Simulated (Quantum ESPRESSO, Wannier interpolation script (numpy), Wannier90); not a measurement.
# AlFe3: Hall response at cheaper and tighter settings, part 2 of 3

Cheaper and tighter settings are run for AlFe3. Which results move, and what do they cost?

Quantum ESPRESSO and Wannier90; PBE, plane waves, spinors with spin–orbit coupling; Wannier interpolation.

So far. Step 6 (Berry-phase sums): On the meshes from coarse to fine the spin Hall component z:xy at 300 K reads -158, -170 and -168 (hbar/e) S/cm. The last step changes it by under 1 %, so at the Fermi energy the sum has settled for this model.

**7. SCF on spinors, Quantum ESPRESSO**

Level of this step: PBE plane-wave DFT on spinors with spin-orbit coupling, PseudoDojo norm-conserving fully relativistic potentials (Quantum ESPRESSO).

The chain is run anew with the cutoff, the self-consistent mesh and the top of the frozen window raised together, so their effects aren't told apart.

Starting order: parallel moments, majority spin along (0.00, 0.00, 1.00).

scf.in

```
&control
  calculation = 'scf', prefix = 'w', outdir = './tmp', pseudo_dir = './pseudo'
/
&system
  ibrav = 0, nat = 4, ntyp = 2
  ecutwfc = 77
  occupations = 'smearing', smearing = 'fd', degauss = 0.003675
  nbnd = 89
  noncolin = .true., lspinorb = .true.
  starting_magnetization(2) = 0.262, angle1(2) = 0.0000, angle2(2) = 0.0000
/
&electrons
  conv_thr = 1e-09, mixing_beta = 0.4, mixing_mode = 'plain', electron_maxstep = 100
/
CELL_PARAMETERS angstrom
 0.00000000 2.88714215 2.88714215
 2.88714215 0.00000000 2.88714215
 2.88714215 2.88714215 0.00000000
ATOMIC_SPECIES
 Al 1.0 Al.upf
 Fe 1.0 Fe.upf
ATOMIC_POSITIONS crystal
 Al 0.00000000 0.00000000 0.00000000
 Fe 0.50000000 0.50000000 0.50000000
 Fe 0.25000000 0.25000000 0.25000000
 Fe 0.75000000 0.75000000 0.75000000
K_POINTS automatic
 6 6 6 0 0 0
```

Launch:

```console
OMP_NUM_THREADS=1 mpirun -n 4 pw.x -nk 4 -in scf.in > scf.out
```

The log of the run:

```text
[excerpt: banner, timings and solver notes left out]
[banner, memory and clock lines left out]
     bravais-lattice index     =            0
     lattice parameter (alat)  =       7.7158  a.u.
     unit-cell volume          =     324.8113 (a.u.)^3
     number of atoms/cell      =            4
     number of atomic types    =            2
     number of electrons       =        51.00
[...]
xc contribution           =    -108.97083410 Ry
     ewald contribution        =    -476.56133647 Ry
     total magnetization       =     0.00    -0.00     6.42 Bohr mag/cell
     absolute magnetization    =     7.18 Bohr mag/cell
     convergence has been achieved in  14 iterations
     XML data file, charge density, pseudopotentials, collected wavefunctions
                                        0.00s GPU  (     401 calls)
                                        0.00s GPU  (     401 calls)
[key lines of the parts left out:]
!    total energy              =    -756.61658996 Ry
the Fermi energy is    15.8445 ev
```

It took 2.6 min on 4 MPI ranks of Arm Neoverse V2, shared host.

Numbers from this step:

```yaml
fermi_energy: 15.84 eV
magnetization: 0, 0, 6.42 μB
absolute_magnetization: 7.18 μB
```

The run ends ferromagnetic, in the typed pattern.

Against the run before, the free energy moves by -307 meV an atom.

**8. Subspace and localisation**

Wannier90 is run for this member, with up to 200 localisation steps.

w.win

```
num_wann = 62
num_bands = 126
exclude_bands = 1-24
dis_win_max = 59.04
dis_froz_max = 18.84
dis_num_iter = 200
dis_conv_tol = 1e-7
dis_mix_ratio = 0.8
num_iter = 200
conv_tol = 1e-6
conv_window = 4
num_print_cycles = 50
guiding_centres = true
spinors = true
spn_formatted = true
write_u_matrices = true
begin projections
f=0.000000,0.000000,0.000000:s;p
f=0.500000,0.500000,0.500000:s;p;d
f=0.250000,0.250000,0.250000:s;p;d
f=0.750000,0.750000,0.750000:s;p;d
end projections
begin unit_cell_cart
ang
 0.00000000 2.88714215 2.88714215
 2.88714215 0.00000000 2.88714215
 2.88714215 2.88714215 0.00000000
end unit_cell_cart
begin atoms_frac
Al 0.00000000 0.00000000 0.00000000
Fe 0.50000000 0.50000000 0.50000000
Fe 0.25000000 0.25000000 0.25000000
Fe 0.75000000 0.75000000 0.75000000
end atoms_frac
mp_grid = 4 4 4
begin kpoints
 0.0000000000 0.0000000000 0.0000000000
 0.0000000000 0.0000000000 0.2500000000
 0.0000000000 0.0000000000 0.5000000000
 ... (the rest of the uniform mesh)
end kpoints
```

Launch:

```console
OMP_NUM_THREADS=1 mpirun -n 4 wannier90.x w > wannier90.out
```

The log of the run:

```text
[excerpt: banners, tables of k-points and intermediate centres left out]
                                    SYSTEM
                                    ------
                              Lattice Vectors (Ang)
                    a_1     0.000000   2.887142   2.887142
                    a_2     2.887142   0.000000   2.887142
                    a_3     2.887142   2.887142   0.000000
                   Unit Cell Volume:      48.13207  (Ang^3)
                        Reciprocal-Space Vectors (Ang^-1)
                    b_1    -1.088132   1.088132   1.088132
[...]
 All done: wannier90 exiting
```

Numbers from this step:

```yaml
gauge_invariant_spread: 38.80 Å²
diagonal_spread: 0.001527 Å²
off_diagonal_spread: 9.341 Å²
total_spread: 48.14 Å²
```

Interpolated by postw90 (geninterp) along a path through the zone, the model misses the run's bands near the Fermi energy by 10 meV r.m.s. (85 meV at most).

**9. Interpolation on dense meshes**

The same sums are made on Wannier90's model.

berry.in

```
seed = w
model = wannier90
reduce_mesh = true
fermi_energy = 15.84452
temperature = 300
threads = 4
electrons = 27
moments = 0.000 -0.000 -0.098  0.000 -0.000 2.469  0.000 -0.000 2.144  0.000 -0.000 2.144
meshes = 20 20 20  40 40 40  64 64 64
outer_window = 6.01 59.04
frozen_window = 6.01 18.84
broadening = 0.05
plane = -0.5 -0.0 -0.5  1 0 0  0 0 1
plane_points = 61
node_window = 0.2
node_mesh = 10
```

Launch:

```console
python berry.py berry.in
```

The log of the run:

```text
Wannier interpolation of Berry-phase quantities

 bands 126, functions 62, k-points 64 (4 4 4), neighbours 8
 states in the outer window: 113 to 124; frozen: 32 to 38
 subspace: Omega_I = 38.8013 A^2 [...]; least singular value of the projections 2.63e-01; [...]; share on the trial orbitals 0.9751
 total spread 48.1435 A^2
   n      centre (A)                     spread (A^2)
   1   -0.3347    0.2745   -0.2609     1.0176
   2    0.2254   -0.3600   -0.2784     1.0172
   3   -0.0630    0.0851    0.4941     1.0159
   4    0.1228   -0.0645    0.4884     1.0169
   5    0.4672    0.1345   -0.1378     1.0160
   6   -0.5034   -0.0328   -0.0571     1.0169
[...]
sums are averaged over 16 operations of the point group (8 with time reversal)
 Fermi level of the model for 27 electrons at 300 K: 15.8157 eV (-29 meV from the typed one)
 model ready after 15 s

 anomalous Hall conductivity at the Fermi level (S/cm)
   mesh            T = 0: yz          zx          xy    |  T: yz          zx          xy       seconds   points summed
   20   20   20          0.0         0.0      -801.7  |         0.0         0.0      -650.9      20.7      8000
   40   40   40          0.0         0.0      -610.8  |         0.0         0.0      -646.0      17.3      6528
   64   64   64          0.0         0.0      -690.6  |         0.0         0.0      -612.0      59.4     22336
 mesh 20 20 20: spin Hall z:xy x:yz y:zx    -168.9      78.2     142.4; orbital    1817.4    1850.2    1833.8; Nernst   0.000   0.000  -3.831
 mesh 40 40 40: spin Hall z:xy x:yz y:zx    -172.0      87.4     145.6; orbital    1816.0    1843.8    1827.1; Nernst   0.000   0.000  -4.173
 mesh 64 64 64: spin Hall z:xy x:yz y:zx    -169.9      83.8     140.7; orbital    1816.3    1850.0    1832.3; Nernst   0.000   0.000  -3.829
 largest part removed by the averaging on the shifted mesh 20 20 20 (noise of model and mesh): ahc 35, shc 44, ohc 27

 at the Fermi level, T = 300 K: states below 27.000, density of states 4.098 /eV a cell
 anomalous Nernst conductivity yz zx xy (A/(m K)):     0.000     0.000    -3.829
 plasma energies xx yy zz (eV):    4.585    4.585    4.581
 spin moment of the model (muB):    0.000    0.000    6.414
 orbital moment about the atoms (muB):   0.0000   0.0000   0.2374
 spin Hall conductivity ((hbar/e) S/cm); rows current, columns field
   x         0.0        0.0        0.0
             0.0        0.0       83.8
             0.0     -140.7        0.0
   y         0.0        0.0      -83.8
             0.0        0.0        0.0
           140.7        0.0        0.0
   z         0.0     -169.9        0.0
           169.9        0.0        0.0
             0.0        0.0        0.0
 orbital (atom-centred) Hall conductivity ((hbar/e) S/cm); rows current, columns field
   x         0.0        0.0        0.0
             0.0        0.0     1850.0
             0.0    -1832.3        0.0
   y         0.0        0.0    -1850.0
             0.0        0.0        0.0
          1832.3        0.0        0.0
   z         0.0     1816.3        0.0
         -1816.3        0.0        0.0
             0.0        0.0        0.0
[...]
curvature map on 61 x 61 points: largest |Omega| x y z (A^2)      730.9      655.6      930.8

 touching points of neighbouring bands within 0.2 eV: 40 found (33 s; the search isn't exhaustive)
    k (fractional)              lower band  E-EF (eV)  Chern number
   0.3019  -0.0118   0.2976       26       0.160 line or unresolved
  -0.1861   0.4153  -0.0025       27      -0.164 line or unresolved
   0.0427  -0.4113  -0.3646       26      -0.015 line or unresolved
  -0.3226   0.0028  -0.3102       26       0.131 line or unresolved
  -0.4030   0.1987   0.0120       27      -0.167 line or unresolved
   0.1724  -0.4277  -0.0041       27      -0.157 line or unresolved
   0.2987  -0.3037   0.0181       26      -0.192 line or unresolved
   0.3048  -0.4983  -0.1924       28      -0.188 line or unresolved
   0.2660   0.2714  -0.4042       26      -0.190 line or unresolved
   0.4305   0.4295   0.2834       26      -0.060 line or unresolved
  -0.4046   0.0976   0.4247       29      -0.032 line or unresolved
   0.4294  -0.1709  -0.0070       27      -0.153 line or unresolved
  -0.0113   0.3999   0.4123       28       0.036 line or unresolved
   0.3992   0.0285   0.4261       26       0.011 line or unresolved
   0.0025   0.3463   0.3455       26       0.082 line or unresolved
   0.0989  -0.3969   0.4315       29      -0.057 line or unresolved
  -0.2545   0.4872   0.2298       29      -0.128 line or unresolved
   0.2390  -0.4958  -0.2560       29      -0.140 line or unresolved
  -0.2667  -0.2684   0.4049       26      -0.191 line or unresolved
   0.4007   0.4222   0.0007       28       0.049 line or unresolved
   0.1942   0.4389  -0.0026       27      -0.047 line or unresolved
   0.4857  -0.2553   0.2308       29      -0.128 line or unresolved
  -0.4742   0.4485  -0.0770       29      -0.035 line or unresolved
   0.4509  -0.4714  -0.0766       29      -0.034 line or unresolved
   0.4381   0.1935  -0.0017       27      -0.042 line or unresolved
   0.4940   0.2418  -0.2655       29      -0.138 line or unresolved
  -0.4237  -0.4088   0.0052       27      -0.037 line or unresolved
  -0.4526   0.0224   0.1026       28      -0.063 line or unresolved
   0.4439  -0.4518  -0.4742       28      -0.066 line or unresolved
  -0.4716  -0.3959   0.0750       29      -0.031 line or unresolved
  -0.1977  -0.1976   0.2410       27      -0.036 line or unresolved
   0.1116  -0.4490  -0.0122       27      -0.113 line or unresolved
   0.1442   0.1464  -0.2836       26      -0.054 line or unresolved
  -0.4304  -0.4413   0.4051       27      -0.148 line or unresolved
  -0.1599  -0.1582   0.4070       27      -0.144 line or unresolved
   0.4169   0.4212   0.0008       27      -0.035 line or unresolved
  -0.3991  -0.4719   0.0735       29      -0.028 line or unresolved
  -0.2544  -0.2516   0.4242       27      -0.121 line or unresolved
   0.4774  -0.3329   0.1480       28      -0.170 line or unresolved
  -0.4397   0.1177   0.0024       27      -0.110 line or unresolved

 done after 163 s
```

Run time: 2.7 min. Hardware: 4 threads; peak memory 0.99 GiB; 7.8 min of CPU time.

Counting electrons on the dense mesh moves the Fermi energy by -29 meV from the typed one; the mesh and smearing of the self-consistent run and the miss of the model all enter. All sums of the script use the moved value.

The model follows the run's bands within 1.5 eV of the Fermi energy to 10 meV r.m.s. and 85 meV at worst, inside the 50 and 400 meV that were set as limits.

On the meshes from coarse to fine the Hall conductivity along the spin axis at 300 K reads -651, -646 and -612 S/cm. The last step changes it by about 6 %.

On the meshes from coarse to fine the spin Hall component z:xy at 300 K reads -169, -172 and -170 (hbar/e) S/cm. The last step changes it by about 1 %, so at the Fermi energy the sum has settled for this model.

**10. Self-consistent run, Quantum ESPRESSO**

The chain is run anew with the cutoff, the self-consistent mesh, the Wannier mesh and the top of the frozen window raised together, so their effects aren't told apart.

Starting order: parallel moments, majority spin along (0.00, 0.00, 1.00).

scf.in: that of step 7 with these lines changed.

```diff
@@ -5,3 +5,3 @@
   ibrav = 0, nat = 4, ntyp = 2
-  ecutwfc = 77
+  ecutwfc = 90
   occupations = 'smearing', smearing = 'fd', degauss = 0.003675
@@ -27,2 +27,2 @@
 K_POINTS automatic
- 6 6 6 0 0 0
+ 8 8 8 0 0 0
```

Launch:

```console
OMP_NUM_THREADS=1 mpirun -n 4 pw.x -nk 4 -in scf.in > scf.out
```

The log of the run:

```text
[excerpt: banner, timings and solver notes left out]
[banner, memory and clock lines left out]
     bravais-lattice index     =            0
     lattice parameter (alat)  =       7.7158  a.u.
     unit-cell volume          =     324.8113 (a.u.)^3
     number of atoms/cell      =            4
     number of atomic types    =            2
     number of electrons       =        51.00
[...]
xc contribution           =    -108.96536497 Ry
     ewald contribution        =    -476.56133647 Ry
     total magnetization       =    -0.00     0.00     6.29 Bohr mag/cell
     absolute magnetization    =     7.07 Bohr mag/cell
     convergence has been achieved in  14 iterations
     XML data file, charge density, pseudopotentials, collected wavefunctions
                                        0.00s GPU  (     785 calls)
                                        0.00s GPU  (     785 calls)
[key lines of the parts left out:]
!    total energy              =    -756.62577792 Ry
the Fermi energy is    15.8338 ev
```

Wall time 5.4 min (4 MPI ranks).

Numbers from this step:

- Fermi energy: 15.83 eV
- magnetization: 0, 0, 6.29 μB
- absolute magnetization: 7.07 μB

The run ends ferromagnetic, in the typed pattern.

Against the run before, the free energy moves by -31 meV an atom.

**11. Subspace and localisation**

Wannier90 is run for this member, with up to 200 localisation steps.

w.win: that of step 8 with these lines changed.

```diff
@@ -3,4 +3,4 @@
 exclude_bands = 1-24
-dis_win_max = 59.04
-dis_froz_max = 18.84
+dis_win_max = 59.02
+dis_froz_max = 19.83
 dis_num_iter = 200
@@ -34,7 +34,7 @@
 end atoms_frac
-mp_grid = 4 4 4
+mp_grid = 5 5 5
 begin kpoints
  0.0000000000 0.0000000000 0.0000000000
- 0.0000000000 0.0000000000 0.2500000000
- 0.0000000000 0.0000000000 0.5000000000
+ 0.0000000000 0.0000000000 0.2000000000
+ 0.0000000000 0.0000000000 0.4000000000
  ... (the rest of the uniform mesh)
```

Launch:

```console
OMP_NUM_THREADS=1 mpirun -n 4 wannier90.x w > wannier90.out
```

The log of the run:

```text
[excerpt: banners, tables of k-points and intermediate centres left out]
                                    SYSTEM
                                    ------
                              Lattice Vectors (Ang)
                    a_1     0.000000   2.887142   2.887142
                    a_2     2.887142   0.000000   2.887142
                    a_3     2.887142   2.887142   0.000000
                   Unit Cell Volume:      48.13207  (Ang^3)
                        Reciprocal-Space Vectors (Ang^-1)
                    b_1    -1.088132   1.088132   1.088132
[...]
 All done: wannier90 exiting
```

Wannier90's subspace iteration was stopped at its cap, which is common practice; the check of the interpolation is the first test of the model.

Read from the output:

```
gauge-invariant spread : 39.82 Å²
diagonal spread        : 0.001215 Å²
off-diagonal spread    : 10.49 Å²
total spread           : 50.31 Å²
```

Interpolated by postw90 (geninterp) along a path through the zone, the model misses the run's bands near the Fermi energy by 5.7 meV r.m.s. (50 meV at most).

[end of part 2 of 3]

[Logs and program files are shortened in this print: banners, set-up blocks, solver, clock and traceback lines can be left out without a mark of their own.]

[Logs are printed without paths, hosts, clocks, repeated set-up lines and the standing remarks that a program may print on its own settings, such as how far it seeks lower states.]

[Hosts, paths, dates, database ids (printed as entryN), source tags and the programs' standing remarks are cut or masked in the printed files.]

[Where a cell is said to come from a database of computed structures, the database is the Materials Project.]

[Lattice constants of own cells that a recipe calls measured were typed without a cited source.]

[This study's Quantum ESPRESSO runs used version 7.5.]
